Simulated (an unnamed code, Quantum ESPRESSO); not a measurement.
# Lattice dynamics of KI (Pm-3m) in two programs, part 3 of 4

How does KI (Pm-3m) vibrate, and is this structure a minimum?

Quantum ESPRESSO 7.5; DFT LDA, scalar-relativistic, plane waves, JTH PAW pseudopotentials.

So far, highest frequency (cm⁻¹): step 7 (interpolated phonon bands) 138. The relaxed cell has a = 4.124 Å (conventional setting).

### 8. Sums over the zone

Sums over the zone need many more wavevectors than were solved, so the interpolation is sampled on a dense mesh.

The input, matdyn.in:

```
&INPUT
  asr    = 'simple'
  flfrc  = 'x.fc'
  dos    = .true.
  fldos  = 'x.dos'
  nk1    = 11
  nk2    = 11
  nk3    = 11
  deltaE = 1.0
/
```

On the command line:

```console
$ matdyn.x -in matdyn.in > matdyn.out
```

The log of the run:

```text
[banner, memory and clock lines left out]
Program MATDYN v.7.5

 mass for atomic type   1 not given; uses mass from file x.fc
 mass for atomic type   2 not given; uses mass from file x.fc
```

Hardware: 1 thread of Arm Neoverse V2, shared host.

Read from the output:

```yaml
share_of_modes_beyond_3i_cm_minus1_on_the_dense_interpolated_mesh: 0
zero_point_energy_per_atom: 14.07 meV
heat_capacity_at_300_k: 24.64 J/(mol atoms K)
vibrational_entropy_at_300_k: 52.45 J/(mol atoms K)
```

The phonon density of states has structure finer than the step of the table below, so its rows give means over 5 cm⁻¹, whole bins alone (the curve runs from 0 to 138 cm⁻¹). Peaks (cm⁻¹: height): total 35.0: 0.0686, 68.0: 0.191, 75.0: 0.0771, 102.0: 0.0856; I 35.0: 0.0640, 68.0: 0.171; K 73.0: 0.0631, 76.0: 0.0654, 91.0: 0.0556, 102.0: 0.0753, 105.0: 0.0648.

Tetrahedra. Table of phonon density of states by wavenumber; means over each step; values in 1/cm⁻¹/cell:

```csv
wavenumber (cm⁻¹),total,I,K
5,3.3e-4,2.5e-4,7.6e-5
10,0.00158,0.00123,3.5e-4
15,0.00381,0.00299,8.2e-4
20,0.00831,0.00665,0.00167
25,0.0157,0.0129,0.00280
30,0.0388,0.0347,0.00413
35,0.0660,0.0615,0.00449
40,0.0531,0.0494,0.00373
45,0.0473,0.0437,0.00359
50,0.0455,0.0418,0.00362
55,0.0472,0.0433,0.00391
60,0.0513,0.0469,0.00440
65,0.0721,0.0656,0.00646
70,0.131,0.105,0.0257
75,0.0695,0.0140,0.0554
80,0.0594,0.00736,0.0521
85,0.0626,0.0106,0.0520
90,0.0580,0.00897,0.0490
95,0.0527,0.00769,0.0450
100,0.0646,0.00849,0.0562
105,0.0666,0.00717,0.0594
110,0.0498,0.00337,0.0464
115,0.0347,0.00145,0.0333
120,0.0281,0.00142,0.0267
125,0.0263,0.00184,0.0244
130,0.0248,0.00239,0.0224
135,0.0119,7.7e-4,0.0111
```

Harmonic thermodynamic functions per atom, summed over the density of states scaled to three modes an atom; melting is ignored. Thermodynamic functions:

```csv
T (K),F_vib (meV/atom),S (J/mol-atom/K),C_V (J/mol-atom/K)
0,14.07,0,0
50,11.72,12.33,16.92
100,1.48,26.23,22.39
200,-35.02,42.53,24.26
300,-84.58,52.45,24.64
400,-142.8,59.56,24.77
500,-207.5,65.1,24.83
600,-277.4,69.63,24.87
700,-351.6,73.46,24.89
800,-429.5,76.79,24.9
900,-510.6,79.72,24.91
1000,-594.6,82.34,24.91
```

At 300 K the heat capacity has reached 99 % of the Dulong-Petit value.

### 9. Modes with the sum rule

A rigid shift of the crystal must cost nothing, but grids and finite bases break this; the acoustic sum rule is imposed before the matrix is diagonalised again. With Born charges the intensities follow, and the static dielectric tensor.

The input, dynmat.in:

```
&INPUT
  fildyn = 'x.dyn1'
  asr    = 'simple'
  fileig = 'dynmat.eig'
  lperm  = .true.
/
```

On the command line:

```console
$ dynmat.x -in dynmat.in > dynmat.out
```

The log of the run:

```text
[banner, memory and clock lines left out]
Program DYNMAT v.7.5

     Reading Dynamical Matrix from file x.dyn1
     ...Force constants read
     ...epsilon and Z* read
     A direction for q was not specified:TO-LO splitting will be absent

     Polarizability (A^3 units)
     multiply by 0.533998 for Clausius-Mossotti correction
        14.614166    0.000000    0.000000
         0.000000   14.614166    0.000000
         0.000000    0.000000   14.614166

     IR activities are in (D/A)^2/amu units

# mode   [cm-1]    [THz]      IR
    1     -0.00   -0.0000    0.0000
    2     -0.00   -0.0000    0.0000
    3      0.00    0.0000    0.0000
    4     88.30    2.6471    1.1848
    5     88.30    2.6471    1.1848
    6     88.30    2.6471    1.1848

Electronic dielectric permittivity tensor (relative, adimensional)
         3.617997    0.000000    0.000000
         0.000000    3.617997    0.000000
         0.000000    0.000000    3.617997

 ... with zone-center polar mode contributions
         8.238328   -0.000000    0.000000
        -0.000000    8.238328    0.000000
         0.000000    0.000000    8.238328
```

Read from the output:

| Quantity | Value |
| --- | --- |
| highest optical zone-centre mode (no LO-TO term) | 88.3 cm⁻¹ |
| lowest optical zone-centre mode | 88.3 cm⁻¹ |
| mean static dielectric constant | 8.238 |

Unit eigenvectors of the mass-weighted matrix after the sum rule; no LO-TO term. The modes at Γ (shares of kinetic energy by element, %):

```csv
mode,frequency (cm⁻¹),symmetry,K %,I %
1,0.0,acoustic,24,76
2,0.0,acoustic,24,76
3,0.0,acoustic,24,76
4,88.3,T1u,76,24
5,88.3,T1u,76,24
6,88.3,T1u,76,24
```

Displacements in mode 5 (88.3 cm⁻¹), the largest set to 1:
```
K1   0.00  0.00  1.00
I2   0.00  0.00 -0.31
```

Degenerate modes summed, no LO-TO term. Lines of the infrared spectrum (strongest = 100):

```csv
position (cm⁻¹),lines merged,label,"IR intensity, relative"
88,3,T1u,100
```

Static dielectric tensor (ions relaxed, fixed cell):

```
8.24 0.00 0.00
0.00 8.24 0.00
0.00 0.00 8.24
```

The rule moves no optical mode by more than 0.1 cm⁻¹.

### 10. Sum rules set otherwise: a sum rule for molecules or wires on a crystal

This rule also removes rotations, which suits molecules and not a crystal; it is tried to see the harm.

The input, dynmat.in:

```
&INPUT
  fildyn = 'x.dyn1'
  asr    = 'zero-dim'
  fileig = 'dynmat.eig'
  lperm  = .true.
/
```

On the command line:

```console
$ dynmat.x -in dynmat.in > dynmat.out
```

The log of the run:

```text
[banner, memory and clock lines left out]
Program DYNMAT v.7.5

     Reading Dynamical Matrix from file x.dyn1
     ...Force constants read
     ...epsilon and Z* read
     Acoustic Sum Rule: || Z*(ASR) - Z*(orig)|| =    2.477946E+00
     Acoustic Sum Rule: ||dyn(ASR) - dyn(orig)||=    4.989387E-02
     A direction for q was not specified:TO-LO splitting will be absent

     Polarizability (A^3 units)
     multiply by 0.533998 for Clausius-Mossotti correction
        14.614166    0.000000    0.000000
         0.000000   14.614166    0.000000
         0.000000    0.000000   14.614166

     IR activities are in (D/A)^2/amu units

# mode   [cm-1]    [THz]      IR
    1     -0.00   -0.0000    0.0000
    2     -0.00   -0.0000    0.0000
    3      0.00    0.0000    0.0000
    4      0.00    0.0000    0.0000
    5      0.00    0.0000    0.0000
    6     88.30    2.6473    1.1848

Electronic dielectric permittivity tensor (relative, adimensional)
         3.617997    0.000000    0.000000
         0.000000    3.617997    0.000000
         0.000000    0.000000    3.617997

 ... with zone-center polar mode contributions
         5.157915    1.539918    1.539918
         1.539918    5.157915    1.539918
         1.539918    1.539918    5.157915
```

The run ended normally, but on settings that are not sound.

The fault: a sum rule for molecules or wires on a crystal; 2 optical modes are projected out to zero frequency, as if they were rotations, and the static dielectric tensor is spoilt.

For a crystal the rule has to be 'simple' or 'crystal'.

Zone-centre frequencies as printed; negative means imaginary. Modes:

```csv
mode,frequency (cm⁻¹)
1,0
2,0
3,0
4,0
5,0
6,88.3
```

### 11. The LO-TO splitting (1 0 0)

A longitudinal polar mode sets up a macroscopic field that stiffens it; the term hangs on the direction from which q goes to zero.

The input, dynmat.in:

```
&INPUT
  fildyn = 'x.dyn1'
  asr    = 'simple'
  fileig = 'dynmat.eig'
  q(1)   = 1.0
  q(2)   = 0.0
  q(3)   = 0.0
/
```

On the command line:

```console
$ dynmat.x -in dynmat.in > dynmat.out
```

The log of the run:

```text
[banner, memory and clock lines left out]
Program DYNMAT v.7.5

     Reading Dynamical Matrix from file x.dyn1
     ...Force constants read
     ...epsilon and Z* read

     Polarizability (A^3 units)
     multiply by 0.533998 for Clausius-Mossotti correction
        14.614166    0.000000    0.000000
         0.000000   14.614166    0.000000
         0.000000    0.000000   14.614166

     IR activities are in (D/A)^2/amu units

# mode   [cm-1]    [THz]      IR
    1     -0.00   -0.0000    0.0000
    2     -0.00   -0.0000    0.0000
    3      0.00    0.0000    0.0000
    4     88.30    2.6471    1.1848
    5     88.30    2.6471    1.1848
    6    133.24    3.9945    1.1848
```

This step gave:

```
highest mode moved by the LO-TO term : 133.2 cm⁻¹
```

Zone-centre frequencies as printed; negative means imaginary. Modes:

```csv
mode,frequency (cm⁻¹)
1,0
2,0
3,0
4,88.3
5,88.3
6,133.2
```

The field moves one mode, from 88 to 133 cm⁻¹; the others stay.

### 12. The dispersion under another sum rule (asr no)

The sum rule corrects the force constants themselves, so it can shift branches at any wavevector, low ones most.

The input, matdyn.in:

```
&INPUT
  asr              = 'no'
  flfrc            = 'x.fc'
  flfrq            = 'x.freq'
  flvec            = 'x.modes'
  q_in_band_form   = .true.
  q_in_cryst_coord = .true.
/
8
  0.0000000   0.0000000   0.0000000   8  ! GAMMA
  0.0000000   0.5000000   0.0000000   8  ! X
  0.5000000   0.5000000   0.0000000   8  ! M
  0.0000000   0.0000000   0.0000000   8  ! GAMMA
  0.5000000   0.5000000   0.5000000   8  ! R
  0.0000000   0.5000000   0.0000000   1  ! X
  0.5000000   0.5000000   0.5000000   8  ! R
  0.5000000   0.5000000   0.0000000   1  ! M
```

On the command line:

```console
$ matdyn.x -in matdyn.in > matdyn.out
```

The log of the run:

```text
[banner, memory and clock lines left out]
Program MATDYN v.7.5

 mass for atomic type   1 not given; uses mass from file x.fc
 mass for atomic type   2 not given; uses mass from file x.fc
```

Numbers from this step:

```
lowest frequency on the path : 0.8383 cm⁻¹
```

At the labelled points the branches move by no more than 0.9 cm⁻¹.

(Part 3 of 4 ends here.)

[Host names and launcher messages were left out of these logs when they were recorded.]

[Logs are printed without paths, hosts, clocks, repeated set-up lines and the standing remarks that a program may print on its own settings, such as how far it seeks lower states.]

[Hosts, paths, dates, database ids (printed as entryN), source tags and the programs' standing remarks are cut or masked in the printed files.]
